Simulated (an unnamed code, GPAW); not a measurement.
# From spin parameters to the magnetic ion

A crystal has the composition K2MF5, where M is a 3d element. A calculation (PBE+U, spin-orbit coupling in second variation, the unnamed code) gives:

- S: 5/2
- g, averaged over the cell's ions: 2.0083, 2.0087, 2.0090
- D, with anisotropic exchange: -0.0942 cm⁻¹ (-2.82 GHz)
- E: -525 MHz
- moment in its sphere: 3.90 μB

**Question.** Which ion is it, and why?

The crystal is K2FeF5, space group C2/m. The spin sits on Fe, with 6 F at 1.83 to 2.01 Å round it. With the usual charges of the other elements M must be +3. The high-spin ion of that charge with S = 5/2 in this row is Fe³⁺ high-spin d⁵. Low-spin ions are left aside. The shift from the free-electron value is small, as for a half-filled shell without orbital momentum.

The run (unnamed code, SCF, magnetic anisotropy and fields at the nuclei, PBE+U, spin-polarised, K2FeF5, 16 atoms, k-mesh 3×3×3, cutoff 420 eV) took 76 s on 4 threads of Arm Neoverse V1, shared host.

[Hosts, paths, dates, database ids (printed as entryN), source tags and the programs' standing remarks are cut or masked in the printed files.]
